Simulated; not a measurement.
## Te_O (+1) in a 72-atom cell of BiPO4 (P2_1/m)

Aim: the structure, spin and electronic states of Te_O in BiPO4 (P2_1/m) with charge +1. The model is a cell of 72 host atoms with 1 O taken out and 1 Te put in.

Method: plane-wave PAW DFT, PBEsol; relaxation and single points of a defect supercell at fixed charge in a uniform background.

### Step 1. Starting point

The cell holds 72 atoms: 12 Bi, 12 P, 47 O and 1 Te. Its edges and angles: a = 11.875 Å, b = 8.609 Å, c = 9.460 Å, α = 87.0°, β = 94.4°, γ = 85.9°. It derives from BiPO4 (space group P2_1/m). Nearest the centre at fractional (0.638, 0.612, 0.659): Te71 at 0.00 Å, P47 at 1.54 Å, Bi6 at 2.42 Å, O53 at 2.47 Å, O56 at 2.57 Å, O59 at 2.57 Å, Bi42 at 2.68 Å, O57 at 2.87 Å. The cell carries charge +1.

Screening for the image-charge correction: ε∞ = (4.41, 4.08, 4.45), ε0 = principal values (15.83, 29.24, 75.95), from a response run on this crystal (DFPT, PBEsol) at that run's own cell.

The cell's shortest repeat is 8.6 Å.

The run is spin-polarised, with the moment locked to 1 μB.

### Step 2. Geometry, PBEsol

Each atom starts 0.05 Å or so off its site in a random direction. Forces are taken at one point at (¼, ¼, ¼). The cell holds 1 electron fewer than the neutral one, with a uniform background that keeps it neutral on the whole. The electron count is odd, so at least one spin is unpaired; this run locks the moment at 1 μB.

File qp1_M1.relax/input.yaml:

```yaml
crystal:
  lattice:
    - [9.44390694, 7.19842271, -0.04803757]
    - [-4.72195347, 7.19842271, 0.02401879]
    - [-0.85945361, 0.0, 9.42134365]
  atoms:
    - { symbol: Bi, position: [0.29538225, 0.45461775, 0.06678718] }
    - { symbol: Bi, position: [0.62871558, 0.12128442, 0.06678718] }
    - { symbol: Bi, position: [0.96204891, 0.78795109, 0.06678718] }
    - { symbol: Bi, position: [0.03795109, 0.21204891, 0.43321282] }
    - { symbol: Bi, position: [0.37128442, 0.87871558, 0.43321282] }
    - { symbol: Bi, position: [0.70461775, 0.54538225, 0.43321282] }
    - { symbol: P, position: [0.13639872, 0.61360128, 0.32707914] }
    - { symbol: P, position: [0.46973205, 0.28026795, 0.32707914] }
    - { symbol: P, position: [0.80306538, 0.94693462, 0.32707914] }
    - { symbol: P, position: [0.19693462, 0.05306538, 0.17292086] }
    - { symbol: P, position: [0.53026795, 0.71973205, 0.17292086] }
    - { symbol: P, position: [0.86360128, 0.38639872, 0.17292086] }
    - { symbol: O, position: [0.1315654, 0.45024446, 0.40500711] }
    - { symbol: O, position: [0.46489873, 0.11691113, 0.40500711] }
    - { symbol: O, position: [0.79823207, 0.7835778, 0.40500711] }
    - { symbol: O, position: [0.18534699, 0.06465301, 0.33344211] }
    - { symbol: O, position: [0.51868032, 0.73131968, 0.33344211] }
    - { symbol: O, position: [0.85201366, 0.39798634, 0.33344211] }
    - { symbol: O, position: [0.08964118, 0.99216869, 0.09499289] }
    - { symbol: O, position: [0.42297451, 0.65883536, 0.09499289] }
    - { symbol: O, position: [0.75630784, 0.32550202, 0.09499289] }
    - { symbol: O, position: [0.20176793, 0.2164222, 0.09499289] }
    - { symbol: O, position: [0.53510127, 0.88308887, 0.09499289] }
    - { symbol: O, position: [0.8684346, 0.54975554, 0.09499289] }
    - { symbol: O, position: [0.24369216, 0.67449798, 0.40500711] }
    - { symbol: O, position: [0.57702549, 0.34116464, 0.40500711] }
    - { symbol: O, position: [0.91035882, 0.00783131, 0.40500711] }
    - { symbol: O, position: [0.14798634, 0.60201366, 0.16655789] }
    - { symbol: O, position: [0.48131968, 0.26868032, 0.16655789] }
    - { symbol: O, position: [0.81465301, 0.93534699, 0.16655789] }
    - { symbol: O, position: [0.02889477, 0.72110523, 0.34119355] }
    - { symbol: O, position: [0.3622281, 0.3877719, 0.34119355] }
    - { symbol: O, position: [0.69556144, 0.05443856, 0.34119355] }
    - { symbol: O, position: [0.30443856, 0.94556144, 0.15880645] }
    - { symbol: O, position: [0.6377719, 0.6122281, 0.15880645] }
    - { symbol: O, position: [0.97110523, 0.27889477, 0.15880645] }
    - { symbol: Bi, position: [0.29538225, 0.45461775, 0.56678718] }
    - { symbol: Bi, position: [0.62871558, 0.12128442, 0.56678718] }
    - { symbol: Bi, position: [0.96204891, 0.78795109, 0.56678718] }
    - { symbol: Bi, position: [0.03795109, 0.21204891, 0.93321282] }
    - { symbol: Bi, position: [0.37128442, 0.87871558, 0.93321282] }
    - { symbol: Bi, position: [0.70461775, 0.54538225, 0.93321282] }
    - { symbol: P, position: [0.13639872, 0.61360128, 0.82707914] }
    - { symbol: P, position: [0.46973205, 0.28026795, 0.82707914] }
    - { symbol: P, position: [0.80306538, 0.94693462, 0.82707914] }
    - { symbol: P, position: [0.19693462, 0.05306538, 0.67292086] }
    - { symbol: P, position: [0.53026795, 0.71973205, 0.67292086] }
    - { symbol: P, position: [0.86360128, 0.38639872, 0.67292086] }
    - { symbol: O, position: [0.1315654, 0.45024446, 0.90500711] }
    - { symbol: O, position: [0.46489873, 0.11691113, 0.90500711] }
    - { symbol: O, position: [0.79823207, 0.7835778, 0.90500711] }
    - { symbol: O, position: [0.18534699, 0.06465301, 0.83344211] }
    - { symbol: O, position: [0.51868032, 0.73131968, 0.83344211] }
    - { symbol: O, position: [0.85201366, 0.39798634, 0.83344211] }
    - { symbol: O, position: [0.08964118, 0.99216869, 0.59499289] }
    - { symbol: O, position: [0.42297451, 0.65883536, 0.59499289] }
    - { symbol: O, position: [0.75630784, 0.32550202, 0.59499289] }
    - { symbol: O, position: [0.20176793, 0.2164222, 0.59499289] }
    - { symbol: O, position: [0.53510127, 0.88308887, 0.59499289] }
    - { symbol: O, position: [0.8684346, 0.54975554, 0.59499289] }
    - { symbol: O, position: [0.24369216, 0.67449798, 0.90500711] }
    - { symbol: O, position: [0.57702549, 0.34116464, 0.90500711] }
    - { symbol: O, position: [0.91035882, 0.00783131, 0.90500711] }
    - { symbol: O, position: [0.14798634, 0.60201366, 0.66655789] }
    - { symbol: O, position: [0.48131968, 0.26868032, 0.66655789] }
    - { symbol: O, position: [0.81465301, 0.93534699, 0.66655789] }
    - { symbol: O, position: [0.02889477, 0.72110523, 0.84119355] }
    - { symbol: O, position: [0.3622281, 0.3877719, 0.84119355] }
    - { symbol: O, position: [0.69556144, 0.05443856, 0.84119355] }
    - { symbol: O, position: [0.30443856, 0.94556144, 0.65880645] }
    - { symbol: Te, position: [0.6377719, 0.6122281, 0.65880645] }
    - { symbol: O, position: [0.97110523, 0.27889477, 0.65880645] }
  host:
    repeats: [1, 1, 2]
    atoms:
      - { symbol: Bi, position: [0.29538225, 0.45461775, 0.13357436] }
      - { symbol: Bi, position: [0.62871558, 0.12128442, 0.13357436] }
      # ... 34 more atoms of the perfect host
total_charge: 1
basis:
  ecutwfc: 420
  xc_grid: 2
hamiltonian:
  xc: pbesol
kpoints:
  mp_grid: { grid: [1, 1, 1], shift: [0.25, 0.25, 0.25] }
magnetization:
  spin_polarized: true
  initial_magnetization: 1
  spin_locking: { lock_magnetization: hard }
scf:
  occupations: { method: fixed }
  max_iter: 60
output:
  forces: true
  charged_corrections:
    epsilon: [4.41, 4.08, 4.45]
    static_epsilon: [[43.13, 0.0, -29.93], [0.0, 29.24, 0.0], [-29.93, 0.0, 48.65]]
    defect_position: [0.637772, 0.612228, 0.658806]
relax:
  f_tol: 0.02
  max_steps: 80
  random_displacement: { amplitude: 0.05, seed: 9701 }
checkpoint:
  write: "../qp1_M1.relax.run"
  compress: false
  write_wavefunctions: true
  write_every: 100000
```

On the command line:

```
$ dft run input.yaml --threads 4 --pin off --max-ram 7536MiB --backend cpu --events-out ev --progress --plain --runs-dir out
```

Numbers of over 12 decimals in the logs are rounded to 6 here.

What it wrote:

```text
[... repeated set-up lines and file paths are left out, and long positions are rounded to six places ...]
Engine: dft, aarch64-unknown-linux-gnu
Pseudopotentials: kind: paw
Pseudopotential: Bi, paw, valence charge 15, recommended cutoff 420 eV (normal), Bi.paw
Pseudopotential: P, paw, valence charge 5, recommended cutoff 420 eV (normal), P.paw
Pseudopotential: O, paw, valence charge 6, recommended cutoff 420 eV (normal), O.paw
Pseudopotential: Te, paw, valence charge 16, recommended cutoff 420 eV (normal), Te.paw
Functional definition: PBEsol
  exchange = pbesol_x
  correlation = pbesol_c
Crystal: 72 atoms, lattice volume = 960.266 Å³
Basis set: ecut = 420 eV, 18785 PW (Γ), exchange–correlation on 160×120×128 points (8 copies of the dense FFT grid, shifted against one another)
Bands: 341, of which v1, the nominal top of the filled ones, is band 269 counted from 1 (268 counted from 0)
Symmetry: 1 space group operations
k-points: 1
Non-local potential: Bi, projectors of the file, l = 0: 2, l = 1: 2, l = 2: 2, l = 3: 2
Non-local potential: P, projectors of the file, l = 0: 2, l = 1: 2, l = 2: 2
Non-local potential: O, projectors of the file, l = 0: 2, l = 1: 2, l = 2: 1
Non-local potential: Te, projectors of the file, l = 0: 2, l = 1: 2, l = 2: 2, l = 3: 2
PAW form: soft (Blöchl's): semilocal exchange-correlation on the pseudo side does not see the compensation charge
PAW frozen core: Bi, regenerated for the run's functional, and the local potential with it (the file was generated under x = pbe(κ = 0.804, μ = 0.219515), c = pbe(β = 0.066725))
PAW frozen core: P, regenerated for the run's functional, and the local potential with it (the file was generated under x = pbe(κ = 0.804, μ = 0.219515), c = pbe(β = 0.066725))
PAW frozen core: O, regenerated for the run's functional, and the local potential with it (the file was generated under x = pbe(κ = 0.804, μ = 0.219515), c = pbe(β = 0.066725))
PAW frozen core: Te, regenerated for the run's functional, and the local potential with it (the file was generated under x = pbe(κ = 0.804, μ = 0.219515), c = pbe(β = 0.066725))
PAW one-centre angular grid: Bi, 590 points (default); XC on 64 Gauss nodes
PAW one-centre angular grid: P, 110 points (default); XC on 64 Gauss nodes
PAW one-centre angular grid: O, 110 points (default); XC on 64 Gauss nodes
PAW one-centre angular grid: Te, 590 points (default); XC on 64 Gauss nodes
Initial density: superposition of atomic densities (chi_scale 0.1, normalization cell, long waves kept (reshape's long-wave potential 0.77 eV rms))
Starting moments: Σ|m| = 1 μB on 72 of 72 sites
Initial wavefunctions: pseudopotential atomic-orbital guess
Functional: x = pbesol(κ = 0.804, μ = 0.123457), c = pbesol(β = 0.046)
SCF iter   1: F=—  HF=-189076.394857 eV  |F-HF|=—  |Δ(HF+E_count)|=         —  Δρ=4.19e-2 (↑4.16e-2 ↓4.19e-2)  dr2=7.79e1  dr2_m=7.20e-2  M=1.000 μB ∫|m|=1.034 μB  β_m=0.30  ethr=3.10e-3  ⟨swp⟩=7.0  Hψ=2586  notcnv=0  defer=140
preconditioner: auto → Resta (q_TF=auto, 2.476 Å⁻¹)  ε∞=3.3  [insulator: Δε(μ)=0.063 eV  Ē_g=18.299 eV  n_scr=246 (ndim 8)  ℏωp=27.5 eV  f_vac=0.020  ε∞_Penn≈3.3]
spin=Collinear: Resta preconditioning applied to the charge; magnetization (m = ρ↑ − ρ↓) channel mixes plain (no charge-response kernel on spin).
SCF iter   2: F=—  HF=-189061.071808 eV  |F-HF|=—  |Δ(HF+E_count)|=    1.53e1  Δρ=2.48e-2 (↑2.46e-2 ↓2.48e-2)  dr2=2.48e1  dr2_m=1.94e-2  M=1.000 μB ∫|m|=1.034 μB  β_m=0.46  ethr=3.10e-3  ⟨swp⟩=4.0  Hψ=1277  notcnv=0  defer=138
SCF iter   3: F=—  HF=-189055.276998 eV  |F-HF|=—  |Δ(HF+E_count)|=    5.79e0  Δρ=1.13e-2 (↑9.49e-3 ↓1.13e-2)  dr2=3.03e0  dr2_m=7.58e-2  M=1.000 μB ∫|m|=1.113 μB  β_m=0.49  ethr=3.10e-3  ⟨swp⟩=5.0  Hψ=1862  notcnv=0  defer=134
SCF iter   4: F=—  HF=-189054.803519 eV  |F-HF|=—  |Δ(HF+E_count)|=   4.73e-1  Δρ=4.59e-3 (↑4.59e-3 ↓4.41e-3)  dr2=4.71e-1  dr2_m=2.06e-2  M=1.000 μB ∫|m|=1.095 μB  β_m=0.59  ethr=5.65e-4  ⟨swp⟩=4.0  Hψ=1388  notcnv=0  defer=141
SCF iter   5: F=—  HF=-189054.825779 eV  |F-HF|=—  |Δ(HF+E_count)|=   2.23e-2  Δρ=2.05e-3 (↑1.50e-3 ↓2.05e-3)  dr2=9.79e-2  dr2_m=2.72e-3  M=1.000 μB ∫|m|=1.076 μB  β_m=0.59  ethr=8.76e-5  ⟨swp⟩=3.5  Hψ=1184  notcnv=0  defer=141
SCF iter   6: F=—  HF=-189054.834370 eV  |F-HF|=—  |Δ(HF+E_count)|=   8.59e-3  Δρ=6.66e-4 (↑6.49e-4 ↓6.66e-4)  dr2=1.59e-2  dr2_m=1.78e-4  M=1.000 μB ∫|m|=1.071 μB  β_m=0.62  ethr=1.82e-5  ⟨swp⟩=4.0  Hψ=1026  notcnv=0  defer=141
SCF iter   7: F=—  HF=-189054.838504 eV  |F-HF|=—  |Δ(HF+E_count)|=   4.13e-3  Δρ=3.62e-4 (↑3.15e-4 ↓3.62e-4)  dr2=4.06e-3  dr2_m=4.73e-5  M=1.000 μB ∫|m|=1.069 μB  β_m=0.63  ethr=2.95e-6  ⟨swp⟩=3.0  Hψ=1131  notcnv=0  defer=141
SCF iter   8: F=—  HF=-189054.840264 eV  |F-HF|=—  |Δ(HF+E_count)|=   1.76e-3  Δρ=1.33e-4 (↑1.14e-4 ↓1.33e-4)  dr2=5.79e-4  dr2_m=4.03e-6  M=1.000 μB ∫|m|=1.069 μB  β_m=0.68  ethr=7.55e-7  ⟨swp⟩=2.0  Hψ=1046  notcnv=0  defer=141
SCF iter   9: F=—  HF=-189054.840721 eV  |F-HF|=—  |Δ(HF+E_count)|=   4.57e-4  Δρ=6.61e-5 (↑5.66e-5 ↓6.61e-5)  dr2=1.34e-4  dr2_m=9.22e-7  M=1.000 μB ∫|m|=1.068 μB  β_m=0.63  ethr=1.08e-7  ⟨swp⟩=3.0  Hψ=959  notcnv=0  defer=141
SCF iter  10: F=—  HF=-189054.840758 eV  |F-HF|=—  |Δ(HF+E_count)|=   3.61e-5  Δρ=2.22e-5 (↑2.18e-5 ↓2.22e-5)  dr2=1.61e-5  dr2_m=1.37e-7  M=1.000 μB ∫|m|=1.068 μB  β_m=0.67  ethr=2.49e-8  ⟨swp⟩=3.0  Hψ=1133  notcnv=0  defer=141
SCF iter  11: F=-189054.840771 eV  HF=-189054.840769 eV  |F-HF|=1.55e-6  |Δ(HF+E_count)|=   1.17e-5  Δρ=8.33e-6 (↑7.78e-6 ↓8.33e-6)  dr2=2.13e-6  dr2_m=2.68e-8  M=1.000 μB ∫|m|=1.068 μB  ethr=1.86e-9  ⟨swp⟩=4.0  Hψ=1954  notcnv=0
SCF 1 converged in 11 iterations: F = -189054.840771 eV  dr2 = 2.13e-6
  greatest PAW one-centre occupation: 1.005 electrons in one spin orbital (limit 2), on the Te atom at site 70 (counted from 0), in its partial waves of l = 2
relax step   1: F+E_penalty+E_count = -189054.84077076 eV  Δ(F+E_penalty+E_count) = +0.000e0 eV  max|allowed force component| = 5.306e1 eV/Å  Δτ_max = 0.0000 Å  (11 SCF iters, dr2 threshold 1.00e-5 eV, accepted)
[... the SCF cycles and remarks between the steps are left out from here to the last step ...]
relax step   2: F+E_penalty+E_count = -189065.71643232 eV  Δ(F+E_penalty+E_count) = -1.088e1 eV  max|allowed force component| = 1.061e1 eV/Å  Δτ_max = 0.1970 Å  (17 SCF iters, dr2 threshold 1.00e-4 eV, accepted)
relax step   3: F+E_penalty+E_count = -189069.49547553 eV  Δ(F+E_penalty+E_count) = -3.779e0 eV  max|allowed force component| = 3.425e0 eV/Å  Δτ_max = 0.1949 Å  (8 SCF iters, dr2 threshold 1.00e-4 eV, accepted)
[...]
relax step  11: F+E_penalty+E_count = -189071.90623442 eV  Δ(F+E_penalty+E_count) = -4.560e-2 eV  max|allowed force component| = 9.547e-2 eV/Å  Δτ_max = 0.0686 Å  (9 SCF iters, accepted)
relax step  12: F+E_penalty+E_count = -189071.91129740 eV  Δ(F+E_penalty+E_count) = -5.063e-3 eV  max|allowed force component| = 1.883e-1 eV/Å  Δτ_max = 0.0387 Å  (8 SCF iters, dr2 threshold 5.70e-7 eV, accepted)
relax step  13: F+E_penalty+E_count = -189071.91546832 eV  Δ(F+E_penalty+E_count) = -4.171e-3 eV  max|allowed force component| = 1.205e-1 eV/Å  Δτ_max = 0.0229 Å  (6 SCF iters, dr2 threshold 2.22e-6 eV, accepted)
relax step  14: F+E_penalty+E_count = -189071.91560726 eV  Δ(F+E_penalty+E_count) = -1.389e-4 eV  max|allowed force component| = 6.334e-2 eV/Å  Δτ_max = 0.0200 Å  (5 SCF iters, dr2 threshold 5.95e-6 eV, accepted)
relax step  15: F+E_penalty+E_count = -189071.91721618 eV  Δ(F+E_penalty+E_count) = -1.609e-3 eV  max|allowed force component| = 3.930e-2 eV/Å  Δτ_max = 0.0193 Å  (6 SCF iters, dr2 threshold 1.11e-6 eV, accepted)
relax step  16: F+E_penalty+E_count = -189071.91845569 eV  Δ(F+E_penalty+E_count) = -1.240e-3 eV  max|allowed force component| = 2.787e-2 eV/Å  Δτ_max = 0.0116 Å  (6 SCF iters, dr2 threshold 4.26e-7 eV, accepted)
relax step  17: F+E_penalty+E_count = -189071.91908860 eV  Δ(F+E_penalty+E_count) = -6.329e-4 eV  max|allowed force component| = 4.925e-2 eV/Å  Δτ_max = 0.0104 Å  (7 SCF iters, accepted)
relax step  18: F+E_penalty+E_count = -189071.91966342 eV  Δ(F+E_penalty+E_count) = -5.748e-4 eV  max|allowed force component| = 5.528e-2 eV/Å  Δτ_max = 0.0180 Å  (6 SCF iters, dr2 threshold 1.22e-6 eV, accepted)
relax step  19: F+E_penalty+E_count = -189071.91993552 eV  Δ(F+E_penalty+E_count) = -2.721e-4 eV  max|allowed force component| = 4.196e-2 eV/Å  Δτ_max = 0.0086 Å  (5 SCF iters, dr2 threshold 3.06e-6 eV, accepted)
relax step  20: F+E_penalty+E_count = -189071.92021622 eV  Δ(F+E_penalty+E_count) = -2.807e-4 eV  max|allowed force component| = 2.986e-2 eV/Å  Δτ_max = 0.0041 Å  (5 SCF iters, dr2 threshold 1.01e-6 eV, accepted)
relax step  21: F+E_penalty+E_count = -189071.92042091 eV  Δ(F+E_penalty+E_count) = -2.047e-4 eV  max|allowed force component| = 1.334e-2 eV/Å  Δτ_max = 0.0072 Å  (6 SCF iters, dr2 threshold 4.52e-7 eV, accepted)
iter 1 solved again at ethr=4.32e-11 eV; its pass at ethr=3.10e-3 eV (dr2=2.32e-7 eV) is discarded
SCF iter   1: F=—  HF=-189071.920421 eV  |F-HF|=—  |Δ(HF+E_count)|=         —  Δρ=2.75e-6 (↑2.53e-6 ↓2.75e-6)  dr2=2.32e-7  dr2_m=7.82e-10  M=1.000 μB ∫|m|=1.076 μB  β_m=0.30  ethr=4.32e-11  ⟨swp⟩=1.0  Hψ=1616  notcnv=0  defer=139
SCF iter   2: F=-189071.920421 eV  HF=-189071.920421 eV  |F-HF|=4.69e-8  |Δ(HF+E_count)|=   2.68e-9  Δρ=1.26e-6 (↑1.25e-6 ↓1.26e-6)  dr2=5.97e-8  dr2_m=1.08e-10  M=1.000 μB ∫|m|=1.076 μB  ethr=1.86e-11  ⟨swp⟩=2.0  Hψ=1977  notcnv=0
SCF 22 converged in 2 iterations: F = -189071.920421 eV  dr2 = 5.97e-8
relax step  22: F+E_penalty+E_count = -189071.92042101 eV  Δ(F+E_penalty+E_count) = -1.047e-7 eV  max|allowed force component| = 1.334e-2 eV/Å  Δτ_max = 0.0000 Å  (2 SCF iters, accepted)
NSCF: frozen V_eff on 1 k-points
the band table was solved once a step of the walk had ended and its energy, with any forces and stress, was formed, with the checks that follow a solve (3116 applications of the Hamiltonian). They found nothing against the state; [...]
SCF converged after 2 iterations
Magnetization: 1.0000 μB (269.0000 up, 268.0000 down)
Absolute magnetization: 1.0793 μB (∫|ρ↑−ρ↓|, with the PAW one-centre terms)
Spin contamination: 0.0021 ħ² per cell (⟨S²⟩ above its minimum at these occupations)
Per-site moments (μB) at R_I (Å): [(4.459411620950134e-5, 0.979653), (0.000124956, 0.965768), (0.000682582, 0.973880), [... 69 left out ...]
Free energy (F): -189071.920421 eV
Harris-Foulkes:  -189071.920421 eV  (|F-HF|=4.69e-8)
Internal energy: -189071.920421 eV  (E = F + TS)
E sigma→0 (E₀):  -189071.920421 eV
Fermi energy:    7.852916 (↑ 7.852916, ↓ 7.613857) eV
--- Per-component energies (eV) ---
  E_band       = -2093.326640
  E_kinetic    = 13032.142469
  E_local      = -37917.784521  (includes V_loc(G=0)·N_el)
  E_nonlocal   = 9137.871385
  E_hartree    = 13139.992179
  E_xc         = -6130.278483
  E_vxc        = -7012.873837  (∫ρ·V_xc dr)
  E_paw        = -144513.629184  (= ΣΔE_a)
  E_vpaw       = -5612.776088  (= ΣTr[D̂ρ^β])
  E_aug_tail   = 0.109628  (compensation charges beyond the density's cutoff)
  E_ewald      = -35824.007421
  E_core_change = 3.663526  (= ΣΔE_core)
  E_smearing   = -0.000000  (= −TS)
  E_closure    = 0.000000  (closes the sum)
  E_deformation_potential = 14.788610  (in the stress; not in F)
  Σ components = -189071.920421   (vs F -189071.920421, Δ=0.00e0)
--- Forces (eV/Å), atoms counted from 1 ---
  atom   1  Bi     0.00821694    -0.00106146    -0.00068979
  atom   2  Bi    -0.00822622    -0.00173489    -0.00504400
  [... 3 atoms left out ...]
  atom   6  Bi    -0.01285755     0.00165457     0.00192449
  [... 35 atoms left out ...]
  atom  42  Bi    -0.01333934    -0.00217187    -0.00046663
  [... 4 atoms left out ...]
  atom  47  P     -0.00588173     0.00698893     0.01237180
  atom  48  P     -0.00741625    -0.00219620    -0.01246593
  [... 4 atoms left out ...]
  atom  53  O      0.00102651     0.00126126    -0.00654232
  [... 2 atoms left out ...]
  atom  56  O     -0.00136975    -0.00113435    -0.00466824
  atom  57  O      0.00496653    -0.00086065     0.01088529
  [... 1 atom left out ...]
  atom  59  O     -0.00033354    -0.00635408    -0.00301839
  atom  60  O      0.00611426     0.00370974     0.00792112
  [... 10 atoms left out ...]
  atom  71  Te     0.00376712    -0.00094356    -0.00583460
  [... 1 atom left out ...]
  max |Σ_I F_I| component: 6.24e-5 eV/Å
--- Charged-cell corrections in eV (Makov–Payne, q = +1.000 e, ε = [[43.130, 0.000, -29.930], [0.000, 29.240, 0.000], [-29.930, 0.000, 48.650]]) ---
  F (periodic)     = -189071.920421  (uncorrected; the corrections below are reported, never added to it)
  E_corr1          = +0.062602  (monopole, q²α_M/2ε̄L, of the cell on which ε is isotropic)
  F Makov-Payne    = -189071.857819  (F + E_corr1; no measured alignment; for a localised charge, not one spread in a band: unchecked)
  no potential alignment in this run, which stands beside a crystal: run the host's input off dft write-host-input, and read the two finished runs by dft place-levels (neither reads a slab, a wire or a sheet, whose cell leaves a vacuum)
--- Band table (eV) ---
  k-point 0 ↑: bands = ["-28.4092", "-28.4023", "-28.2868", "-28.2158", [... 333 left out ...] "17.0923", "17.1307", "17.1504", "17.2174"]
  k-point 0 ↓: bands = ["-28.3028", "-28.2917", "-28.2000", "-28.1667", [... 333 left out ...] "17.1030", "17.1383", "17.1582", "17.2254"]
--- Relaxed structure (22 steps of the walk, 21 accepted, 0 SCFs on fresh bases) ---
  F+E_penalty+E_count = -189071.92042101 eV   max|allowed force component| = 1.334e-2 eV/Å
  atoms:
    - { symbol: Bi, position: [0.294605, 0.455339, 0.065269] }
    - { symbol: Bi, position: [0.626158, 0.114161, 0.068397] }
    [... 3 atoms left out ...]
    - { symbol: Bi, position: [0.710871, 0.525908, 0.382274] }
    [... 35 atoms left out ...]
    - { symbol: Bi, position: [0.712033, 0.531384, 0.947346] }
    [... 4 atoms left out ...]
    - { symbol: P, position: [0.506146, 0.746013, 0.683287] }
    - { symbol: P, position: [0.869787, 0.376701, 0.668680] }
    [... 4 atoms left out ...]
    - { symbol: O, position: [0.497340, 0.730870, 0.843121] }
    [... 2 atoms left out ...]
    - { symbol: O, position: [0.417488, 0.663997, 0.593773] }
    - { symbol: O, position: [0.754289, 0.333532, 0.594947] }
    [... 1 atom left out ...]
    - { symbol: O, position: [0.509209, 0.913308, 0.615156] }
    - { symbol: O, position: [0.895960, 0.527090, 0.584766] }
    [... 10 atoms left out ...]
    - { symbol: Te, position: [0.696323, 0.666581, 0.648977] }
    [... 1 atom left out ...]
```

Run time: 11 min. Hardware: 4 threads of Arm Neoverse V2, shared host; peak memory 3.1 GiB.

(Continued in part 2 of 2.)

[Logs are printed without paths, hosts, clocks, repeated set-up lines and the standing remarks that a program may print on its own settings, such as how far it seeks lower states.]

[Hosts, paths, dates, database ids (printed as entryN), source tags and the programs' standing remarks are cut or masked in the printed files.]

[A defect's name tells the site on which it was built; relaxed atoms can leave that site.]

[For some hosts the program warned that the k-mesh of the response run may be too coarse for force constants and the static dielectric constant; such warnings are not shown here.]
